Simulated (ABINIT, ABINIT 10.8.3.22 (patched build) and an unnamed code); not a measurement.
**Excitons of K2LiAlH6 (Fm-3m): kernels and approximations**

Wanted: excitons and ε₂ of K2LiAlH6 (Fm-3m), with cost.

Method: LDA and many-body steps on it, plane waves, in ABINIT 10.8.3.22 (patched build) and the unnamed code.

### 1. The structure

It takes space group Fm-3m (No. 225, cubic). Conventional cell: a = 7.761 Å, b = 7.761 Å, c = 7.761 Å, α = 90.00°, β = 90.00°, γ = 90.00°. Nearest to K lie 12 H at 2.75 Å. Li has 6 H at 2.11 Å nearest. Nearest to Al lie 6 H at 1.77 Å. Nearest to H lie 1 Al at 1.77 Å and 1 Li at 2.11 Å and 4 H at 2.50 Å and 4 K at 2.75 Å. Farther neighbours are not listed.

The cell and positions are those that the Materials Project relaxed with its own functionals (PBE, PBE+U or r2SCAN), kept fixed.

### 2. Empty states on the mesh, 2×2×2 mesh, 78 bands

This step: ABINIT 10.8.3.22 (patched build); DFT, LDA, plane waves, norm-conserving pseudopotentials.

The sums over transitions need many empty states on a uniform mesh; this step solves for them.

Input file run.abi:

```
acell 3*1.0 Angstrom
rprim 
  -0.000000000000 3.880349530400 3.880349530400
  3.880349530400 0.000000000000 3.880349530400
  3.880349530400 3.880349530400 0.000000000000
ntypat 4
znucl 19 3 13 1
natom 10
typat 1 1 2 3 4 4 4 4 4 4
xred 
  0.750000000000 0.750000000000 0.750000000000
  0.250000000000 0.250000000000 0.250000000000
  0.500000000000 0.500000000000 0.500000000000
  0.000000000000 -0.000000000000 -0.000000000000
  0.772107360000 0.227892640000 0.227892640000
  0.772107360000 0.227892640000 0.772107360000
  0.227892640000 0.772107360000 0.772107360000
  0.227892640000 0.772107360000 0.227892640000
  0.227892640000 0.227892640000 0.772107360000
  0.772107360000 0.772107360000 0.227892640000
pp_dirpath "pseudos"
pseudos "K.upf, Li.upf, Al.upf, H.upf"
ecut 33
ngkpt 2 2 2
nshiftk 1
shiftk 0 0 0
kptopt 1
chksymbreak 0
iscf -2
irdden 1
istwfk *1
nband 78
nbdbuf 6
tolwfr 1e-09
nstep 60
prtvol 0
indata_prefix "in"
outdata_prefix "out"
tmpdata_prefix "tmp"
```

On the command line:

```
abinit run.abi > log
```

Numbers of over 12 decimals in the logs are rounded to 6 here.

What it wrote:

```text
.Version 10.8.3.22 of ABINIT. v10.8.2 released Aug 2026.

 Symmetries : space group Fm -3 m (#225); Bravais cF (face-center cubic)
[... echo of the input left out ...]
== DATASET  1 ==================================================================
-   mpi_nproc: 1, omp_nthreads: -1 (-1 if OMP is not activated)

--- !DatasetInfo
iteration_state: {dtset: 1, }
dimensions: {natom: 10, nkpt: 3, mband: 78, nsppol: 1, nspinor: 1, nspden: 1, mpw: 7144, }
cutoff_energies: {ecut:  33.0, pawecutdg:  -1.0, }
[...]
0.88720    0.92814    0.92814    0.92814    0.95674    0.99835    0.99835    0.99835
   1.05912    1.09880    1.09880    1.09880    1.12527    1.12527    1.12527    1.20179
   1.20179    1.20179    1.24458    1.24458    1.25523    1.25540
 prteigrs : prtvol=0 or 1, do not print more k-points.

== END DATASET(S) ==============================================================
================================================================================

 -outvars: echo values of variables after computation  --------
            nband          78
             nkpt           3
          spgroup         225
 [... the other variables as echoed above ...]

 Calculation completed.
```

The job ended after 50 s (1 MPI rank of Arm Neoverse V1, shared host; peak memory 0.1 GiB).

This step gave:

```
gap                                                           : 2.154 eV
k of the valence top                                          : 0.5, 0.5, 0
k of the conduction bottom                                    : 0, 0, 0
least direct gap                                              : 2.726 eV
k points computed                                             : 3
lowest point of the top converged band, above the valence top : 28.48 eV
```

On this mesh the gap is 2.154 eV.

The density comes from a self-consistent run that is not shown.

### 3. Screening, 2×2×2 mesh, 72 bands, screening to 98 eV

The RPA dielectric matrix is built and inverted for each q.

This step: RPA screening on LDA, plane waves, norm-conserving pseudopotentials.

run.abi, as its differences from that of step 2:

```diff
@@ -28,10 +28,11 @@
 chksymbreak 0
-iscf -2
-irdden 1
 istwfk *1
-nband 78
-nbdbuf 6
-tolwfr 1e-09
-nstep 60
-prtvol 0
+occopt 1
+irdwfk 1
+optdriver 3
+nband 72
+ecuteps 3.6
+inclvkb 2
+awtr 1
+symchi 1
 indata_prefix "in"
```

On the command line:

```
abinit run.abi > log
```

What it wrote:

```text
.Version 10.8.3.22 of ABINIT. v10.8.2 released Aug 2026.

 Symmetries : space group Fm -3 m (#225); Bravais cF (face-center cubic)
[... echo of the input left out ...]
== DATASET  1 ==================================================================
-   mpi_nproc: 1, omp_nthreads: -1 (-1 if OMP is not activated)

--- !DatasetInfo
iteration_state: {dtset: 1, }
dimensions: {natom: 10, nkpt: 3, mband: 72, nsppol: 1, nspinor: 1, nspden: 1, mpw: 7144, }
cutoff_energies: {ecut:  33.0, pawecutdg:  -1.0, }
[...]
--------------------------------------------------------------------------------
[... chi0 elements left out ...]
 For q-point:  0.000010 0.000020 0.000030
  dielectric constant =   4.2263
  dielectric constant without local fields =   4.8218

  Average fulfillment of the sum rule on Im[epsilon] for q-point    1 :     54.37  [%]
[... wings left out ...]
  q-point number  2        q = ( 0.500000, 0.000000, 0.000000) [r.l.u.]
--------------------------------------------------------------------------------
[... chi0 elements left out ...]
  Average fulfillment of the sum rule on Im[epsilon] for q-point    2 :     62.18  [%]

 [... 1 further q-points ...]
```

Run time: 23 s. Hardware: 1 MPI rank; peak memory 0.33 GiB.

Numbers from this step:

| Quantity | Value |
| --- | --- |
| ε∞ with local fields, on this mesh, along the program's q direction | 4.226 |
| the same without local fields | 4.822 |
| plasma frequency | 18.81 eV |
| plane waves in the screening matrix | 259 |

Local fields lower ε∞ by 12 %. On a Γ-centred mesh this coarse the value itself is usually too large, while a short band sum pulls it down.

### 4. Self-energy, 2×2×2 mesh, 72 bands, screening to 98 eV

The self-energy is evaluated for the states that the input lists, and the levels follow from it, in one-shot runs by the linearised quasiparticle equation.

This step: G0W0 on LDA, plane waves, norm-conserving pseudopotentials.

run.abi, as its differences from that of step 3:

```diff
@@ -31,8 +31,17 @@
 irdwfk 1
-optdriver 3
+optdriver 4
 nband 72
+gwcalctyp 0
+ecutsigx 33
+symsigma 1
+nkptgw 2
+kptgw 
+  0.5000000000 0.5000000000 0.0000000000
+  0.0000000000 0.0000000000 0.0000000000
+bdgw 
+  14 18
+  14 19
 ecuteps 3.6
-inclvkb 2
-awtr 1
-symchi 1
+irdscr 1
+ppmodel 1
 indata_prefix "in"
```

On the command line:

```
abinit run.abi > log
```

What it wrote:

```text
.Version 10.8.3.22 of ABINIT. v10.8.2 released Aug 2026.

 Symmetries : space group Fm -3 m (#225); Bravais cF (face-center cubic)
[... echo of the input left out ...]
== DATASET  1 ==================================================================
-   mpi_nproc: 1, omp_nthreads: -1 (-1 if OMP is not activated)

--- !DatasetInfo
iteration_state: {dtset: 1, }
dimensions: {natom: 10, nkpt: 3, mband: 72, nsppol: 1, nspinor: 1, nspden: 1, mpw: 7144, }
cutoff_energies: {ecut:  33.0, pawecutdg:  -1.0, }
[...]
Band     E0 <VxcDFT>   SigX SigC(E0)      Z dSigC/dE  Sig(E)    E-E0       E
[...]
18   7.342  -8.598  -3.679  -3.182   0.826  -0.210  -7.163   1.435   8.777
       19   7.342  -8.598  -3.679  -3.182   0.826  -0.210  -7.163   1.435   8.777

== END DATASET(S) ==============================================================
================================================================================

 -outvars: echo values of variables after computation  --------
           etotal      0.0000000000E+00
            nband          72
             nkpt           3
          spgroup         225
 [... the other variables as echoed above ...]

 Calculation completed.
```

The job ended after 14 s (1 MPI rank; peak memory 0.31 GiB).

This step gave:

* G0W0 gap on the points computed: 4.08 eV
* starting gap on the mesh: 2.154 eV
* k of the valence top: 0.5, 0.5, 0
* k of the conduction bottom: 0, 0, 0
* least direct G0W0 gap on the computed points: 4.608 eV

The gap on the mesh goes from 2.15 eV to 4.08 eV, a correction of +1.93 eV.

The gap opens by 1.926 eV; the next steps shift the empty bands rigidly by 1.926 eV.

### 5. Excitons

Light makes an electron and a hole together. The Bethe-Salpeter equation adds their screened attraction and their exchange, in a window of bands around the gap.

This step: Bethe-Salpeter equation on LDA with a scissors shift, plane waves, norm-conserving pseudopotentials.

run.abi, as its differences from that of step 4:

```diff
@@ -31,17 +31,17 @@
 irdwfk 1
-optdriver 4
-nband 72
-gwcalctyp 0
-ecutsigx 33
-symsigma 1
-nkptgw 2
-kptgw 
-  0.5000000000 0.5000000000 0.0000000000
-  0.0000000000 0.0000000000 0.0000000000
-bdgw 
-  14 18
-  14 19
+optdriver 99
+bs_calctype 1
+mbpt_sciss 1.926 eV
+bs_loband 11
+nband 23
+bs_exchange_term 1
+bs_coulomb_term 11
+bs_coupling 0
+bs_algorithm 1
+bs_freq_mesh 0 11 0.1 eV
+zcut 0.15 eV
 ecuteps 3.6
+ecutwfn 16.5
+inclvkb 2
 irdscr 1
-ppmodel 1
 indata_prefix "in"
```

On the command line:

```
abinit run.abi > log
```

What it wrote:

```text
.Version 10.8.3.22 of ABINIT. v10.8.2 released Aug 2026.

 Symmetries : space group Fm -3 m (#225); Bravais cF (face-center cubic)
[... echo of the input left out ...]
== DATASET  1 ==================================================================
-   mpi_nproc: 1, omp_nthreads: -1 (-1 if OMP is not activated)

--- !DatasetInfo
iteration_state: {dtset: 1, }
dimensions: {natom: 10, nkpt: 3, mband: 23, nsppol: 1, nspinor: 1, nspden: 1, mpw: 2565, }
cutoff_energies: {ecut:  16.5, pawecutdg:  -1.0, }
electrons: {nelect:   3.00000000E+01, charge:   0.00000000E+00, occopt:   1.00000000E+00, tsmear:   1.00000000E-02, }

 Exciton: Calculation of dielectric properties by solving the Bethe-Salpeter equation
 in frequency domain and reciprocal space on a transitions basis set.
 Based on a program developed by L. Reining, V. Olevano, F. Sottile,
 S. Albrecht, and G. Onida. Incorporated in ABINIT by M. Giantomassi.

.Using double precision arithmetic ; gwpc =  8

[... cell and pseudopotentials left out ...]
--------------------------------------------------------------------------------

 ==== K-mesh for the wavefunctions ====
 Number of points in the irreducible wedge :     3
[... list of points left out ...]
 Together with 48 symmetry operations and time-reversal symmetry
 yields     8 points in the full Brillouin Zone.

 ==== Q-mesh for the screening function ====
 Number of points in the irreducible wedge :     3
[... list of points left out ...]
 Together with 48 symmetry operations and time-reversal symmetry
 yields     8 points in the full Brillouin Zone.

 vcoul_init : cutoff-mode = AUXILIARY_FUNCTION
 q-points for optical limit:   1
     1)      0.000010    0.000020    0.000030
 setmesh: FFT mesh size selected  =    27x   27x   27
          total number of points  =        19683

 ==== Fundamental parameters for the solution of the Bethe-Salpeter equation: ====
 Algorithm: Direct diagonalization.
 Dimension of the v, W matrices,  npweps  = 259
 Cutoff for the wavefunctions,    npwwfn  = 2565
 Number of k-points in the IBZ,   nkibz   = 3
 Highest empty band included,     nband   = 23
 === Spin UP ===
 Number of resonant transitions          320
 Lowest occupied state                   11
 Highest occupied state                  15
 Lowest unoccupied state                 16
 Highest unoccupied state                23
 Minimum frequency [eV]           Emin    =   0.00
 Maximum frequency [eV]           Emax    =  11.00
 Frequency step [eV]              dE      =   0.10
 Lorentzian broadening [eV]       eta     =   0.15
 RPA L0 with KS energies and KS wavefunctions
 Scissors operator energy [eV] =          1.93
 Local fields effects (v term) included
 Excitonic effects (W term) included
 Full W_GG' included
 W is read from an external SCR file
 Resonant-only calculation (Hermitian case)

 Calculating epsilon_Macro(q-->0,w), along the following directions:
 q = (  1.347594  0.000000  0.000000) [r.l.u.]
 q = (  0.000000  1.347594  0.000000) [r.l.u.]
 q = (  0.000000  0.000000  1.347594) [r.l.u.]
 q = ( -0.000000  1.167051  1.167051) [r.l.u.]
 q = (  1.167051  0.000000  1.167051) [r.l.u.]
 q = (  1.167051  1.167051  0.000000) [r.l.u.]
 Number of electrons calculated from density =   29.9901; Expected =   30.0000
 average of density, n =  0.038031
 r_s =    1.8447
 omega_plasma =   18.8116 [eV]

. Writing resonant excitonic Hamiltonian on file out_BSR; file size=   0.00 [Gb].
 Direct diagonalization of the resonant excitonic Hamiltonian, Matrix size= 320
. Using LAPACK sequential version.
 Excitonic eigenvalues in eV up to n=   32
   3.80459   3.80647   4.41489   4.41570   4.46300   5.20106   5.20589   5.25299
   5.27869   5.27953   5.35359   5.35435   5.35728   5.69229   5.74422   5.74493
   5.82780   5.84007   5.84057   6.10308   6.10321   6.12554   6.23807   6.23899
   6.25896   6.27665   6.27700   6.28605   6.38810   6.38903   6.47725   6.47904

 First excitonic eigenvalue=    3.80 [eV]
 Last  excitonic eigenvalue=   12.67 [eV]

 GW  direct gap       4.65  0.00 [eV]
 EXC direct gap       3.80  0.00 [eV]
 EXC binding energy   0.85  0.00 [eV]

 Excitonic eigenvalues up to the GW energy gap [eV]
  1 (  3.80  0.00)
  2 (  3.81  0.00)
  3 (  4.41  0.00)
  4 (  4.42  0.00)
  5 (  4.46  0.00)

 Macroscopic dielectric function:
 omega [eV] <KS_RPA_nlf>  <GW_RPA_nlf>  <BSE>
   0.0000   4.2791   0.0000   3.4376   0.0000   3.9384   0.0000
   0.1000   4.2802   0.0033   3.4380   0.0013   3.9392   0.0023
   0.2000   4.2835   0.0066   3.4393   0.0026   3.9415   0.0046
   0.3000   4.2890   0.0100   3.4415   0.0039   3.9454   0.0070
   0.4000   4.2968   0.0134   3.4446   0.0053   3.9508   0.0094
   0.5000   4.3069   0.0169   3.4485   0.0066   3.9578   0.0118
   0.6000   4.3192   0.0204   3.4534   0.0080   3.9664   0.0142
   0.7000   4.3340   0.0240   3.4591   0.0093   3.9767   0.0167
   0.8000   4.3512   0.0278   3.4658   0.0107   3.9886   0.0192
   0.9000   4.3710   0.0317   3.4734   0.0122   4.0023   0.0219

 Writing KS-RPA macroscopic dielectric function without local fields to file: out_RPA_NLF_MDF
 Writing GW-RPA macroscopic dielectric function without local fields to file: out_GW_NLF_MDF
 Writing EXC Macroscopic dielectric function to file: out_EXC_MDF

== END DATASET(S) ==============================================================
================================================================================

 -outvars: echo values of variables after computation  --------
           etotal      0.0000000000E+00
            nband          23
             nkpt           3
          spgroup         225
 [... the other variables as echoed above ...]

 Calculation completed.
```

Run time: 19 s. Hardware: 1 MPI rank; peak memory 0.12 GiB.

Numbers from this step:

| Quantity | Value |
| --- | --- |
| direct gap of the transition levels | 4.652 eV |
| transitions in the window | 320 |
| first strong exciton (over a fiftieth of the strongest listed) | 5.692 eV |
| lowest state | 3.805 eV |
| binding of the lowest state below the direct gap | 0.8471 eV |
| Coulomb term of one mesh cell | 0.9896 eV |

The binding is 0.86 times the screened Coulomb term of one mesh cell (0.99 eV), so it is not shown settled.

The lowest state lies at 3.805 eV, 0.847 eV under the direct gap.

Lines within 3 meV are set at the lowest of them, and the highest group, which the list may cut short, is left out. Exciton lines, with heights relative to the strongest:

| position (eV) | lines merged | oscillator strength, relative |
| --- | --- | --- |
| 3.805 | 2 | 0.0 |
| 4.415 | 2 | 0.0 |
| 4.463 | 1 | 0.0 |
| 5.201 | 1 | 0.0 |
| 5.206 | 1 | 0.0 |
| 5.253 | 1 | 0.0 |
| 5.279 | 2 | 0.1 |
| 5.354 | 3 | 0.0 |
| 5.692 | 1 | 100 |

The ε₂ has structure finer than the step of the table below, so its rows give means over 0.5 eV, whole bins alone (the curve runs from 0 to 10.9 eV). Peaks (eV: height): BSE 5.70: 31.1; no electron-hole interaction 6.70: 14.9, 7.10: 17.3, 9.50: 4.30, 10.20: 4.67; Kohn-Sham, no shift 4.70: 15.0, 5.20: 17.1, 7.60: 4.11, 8.30: 4.45.

Mean over the three Cartesian directions of q; broadening 0.15 eV; transition window only. Limits: finite bands, cutoff and mesh; coarse k mesh; exciton not shown settled in the k mesh. Table of ε₂ by photon energy; means over each step:

| photon energy (eV) | BSE | no electron-hole interaction | Kohn-Sham, no shift |
| --- | --- | --- | --- |
| 0.5 | 0.0118 | 0.00662 | 0.0170 |
| 1.0 | 0.0247 | 0.0136 | 0.0359 |
| 1.5 | 0.0398 | 0.0215 | 0.0595 |
| 2.0 | 0.0592 | 0.0308 | 0.0922 |
| 2.5 | 0.0860 | 0.0424 | 0.143 |
| 3.0 | 0.126 | 0.0577 | 0.232 |
| 3.5 | 0.194 | 0.0791 | 0.427 |
| 4.0 | 0.323 | 0.111 | 1.06 |
| 4.5 | 0.630 | 0.164 | 6.89 |
| 5.0 | 1.78 | 0.261 | 13.8 |
| 5.5 | 14.1 | 0.484 | 12.6 |
| 6.0 | 17.8 | 1.30 | 6.16 |
| 6.5 | 6.48 | 8.58 | 1.56 |
| 7.0 | 3.32 | 14.3 | 0.982 |
| 7.5 | 1.57 | 11.4 | 2.75 |
| 8.0 | 0.729 | 5.31 | 2.41 |
| 8.5 | 1.63 | 1.35 | 3.10 |
| 9.0 | 1.74 | 1.04 | 2.26 |
| 9.5 | 2.45 | 2.84 | 1.39 |
| 10.0 | 1.41 | 2.72 | 0.408 |
| 10.5 | 1.53 | 2.82 | 0.408 |

### 6. Triplet (no exchange term)

run.abi, as its differences from that of step 5:

```diff
@@ -35,4 +35,4 @@
 bs_loband 11
-nband 23
-bs_exchange_term 1
+nband 19
+bs_exchange_term 0
 bs_coulomb_term 11
@@ -40,3 +40,3 @@
 bs_algorithm 1
-bs_freq_mesh 0 11 0.1 eV
+bs_freq_mesh 0 9 0.05 eV
 zcut 0.15 eV
```

On the command line:

```
abinit run.abi > log
```

What it wrote:

```text
.Version 10.8.3.22 of ABINIT. v10.8.2 released Aug 2026.

 Symmetries : space group Fm -3 m (#225); Bravais cF (face-center cubic)
[... echo of the input left out ...]
== DATASET  1 ==================================================================
-   mpi_nproc: 1, omp_nthreads: -1 (-1 if OMP is not activated)

--- !DatasetInfo
iteration_state: {dtset: 1, }
dimensions: {natom: 10, nkpt: 3, mband: 19, nsppol: 1, nspinor: 1, nspden: 1, mpw: 2565, }
cutoff_energies: {ecut:  16.5, pawecutdg:  -1.0, }
electrons: {nelect:   3.00000000E+01, charge:   0.00000000E+00, occopt:   1.00000000E+00, tsmear:   1.00000000E-02, }

 Exciton: Calculation of dielectric properties by solving the Bethe-Salpeter equation
 in frequency domain and reciprocal space on a transitions basis set.
 Based on a program developed by L. Reining, V. Olevano, F. Sottile,
 S. Albrecht, and G. Onida. Incorporated in ABINIT by M. Giantomassi.

.Using double precision arithmetic ; gwpc =  8

[... cell and pseudopotentials left out ...]
--------------------------------------------------------------------------------

 ==== K-mesh for the wavefunctions ====
 Number of points in the irreducible wedge :     3
[... list of points left out ...]
 Together with 48 symmetry operations and time-reversal symmetry
 yields     8 points in the full Brillouin Zone.

 ==== Q-mesh for the screening function ====
 Number of points in the irreducible wedge :     3
[... list of points left out ...]
 Together with 48 symmetry operations and time-reversal symmetry
 yields     8 points in the full Brillouin Zone.

 vcoul_init : cutoff-mode = AUXILIARY_FUNCTION
 q-points for optical limit:   1
     1)      0.000010    0.000020    0.000030
 setmesh: FFT mesh size selected  =    27x   27x   27
[...]
Number of electrons calculated from density =   29.9901; Expected =   30.0000
 average of density, n =  0.038031
 r_s =    1.8447
 omega_plasma =   18.8116 [eV]

. Writing resonant excitonic Hamiltonian on file out_BSR; file size=   0.00 [Gb].
 Direct diagonalization of the resonant excitonic Hamiltonian, Matrix size= 160
. Using LAPACK sequential version.
 Excitonic eigenvalues in eV up to n=   32
   3.72119   3.72302   4.37824   4.37910   4.42242   5.09875   5.10230   5.24926
   5.27423   5.27534   5.28014   5.28077   5.29611   5.40637   5.48535   5.48607
   5.76454   5.78649   5.78668   5.98868   5.98872   6.03476   6.18854   6.18939
   6.21054   6.25357   6.25388   6.25880   6.38869   6.38973   6.45120   6.45762

 First excitonic eigenvalue=    3.72 [eV]
 Last  excitonic eigenvalue=   10.79 [eV]

 GW  direct gap       4.65  0.00 [eV]
 EXC direct gap       3.72  0.00 [eV]
 EXC binding energy   0.93  0.00 [eV]

 Excitonic eigenvalues up to the GW energy gap [eV]
  1 (  3.72  0.00)
  2 (  3.72  0.00)
  3 (  4.38  0.00)
  4 (  4.38  0.00)
  5 (  4.42  0.00)

 Macroscopic dielectric function:
 omega [eV] <KS_RPA_nlf>  <GW_RPA_nlf>  <BSE>
   0.0000   3.8979   0.0000   3.1266   0.0000   3.6903   0.0000
   0.0500   3.8982   0.0016   3.1267   0.0006   3.6905   0.0012
   0.1000   3.8989   0.0032   3.1270   0.0012   3.6911   0.0025
[...]
0.4000   3.9148   0.0128   3.1331   0.0049   3.7036   0.0101
   0.4500   3.9193   0.0144   3.1349   0.0056   3.7072   0.0114

 Writing KS-RPA macroscopic dielectric function without local fields to file: out_RPA_NLF_MDF
 Writing GW-RPA macroscopic dielectric function without local fields to file: out_GW_NLF_MDF
 Writing EXC Macroscopic dielectric function to file: out_EXC_MDF

== END DATASET(S) ==============================================================
================================================================================

 -outvars: echo values of variables after computation  --------
           etotal      0.0000000000E+00
            nband          19
             nkpt           3
          spgroup         225
 [... the other variables as echoed above ...]

 Calculation completed.
```

The job ended after 8.6 s (1 MPI rank; peak memory 0.12 GiB).

The lowest triplet lies at 3.721 eV; without spin-orbit coupling triplets are dark, so no spectrum is read.

[end of part 1 of 3]

[Paths, hosts, dates, memory and timing lines, banners, echoed tables and standing remarks are left out of the program output.]

[Logs are printed without paths, hosts, clocks, repeated set-up lines and the standing remarks that a program may print on its own settings, such as how far it seeks lower states.]

[Runs of the session that timed out or met a known fault of the program may be left out.]

[Hosts, paths, dates, database ids (printed as entryN), source tags and the programs' standing remarks are cut or masked in the printed files.]

[G0W0 gaps are taken among the corrected bands and points alone; a level outside them can change the order at an edge.]

[Where the unnamed code stands beside ABINIT at settings called matched, ABINIT's density can come from a denser mesh and the files from another edition; pairs whose starting gaps differed by over 0.03 eV were left out, so agreement reads better than it is.]
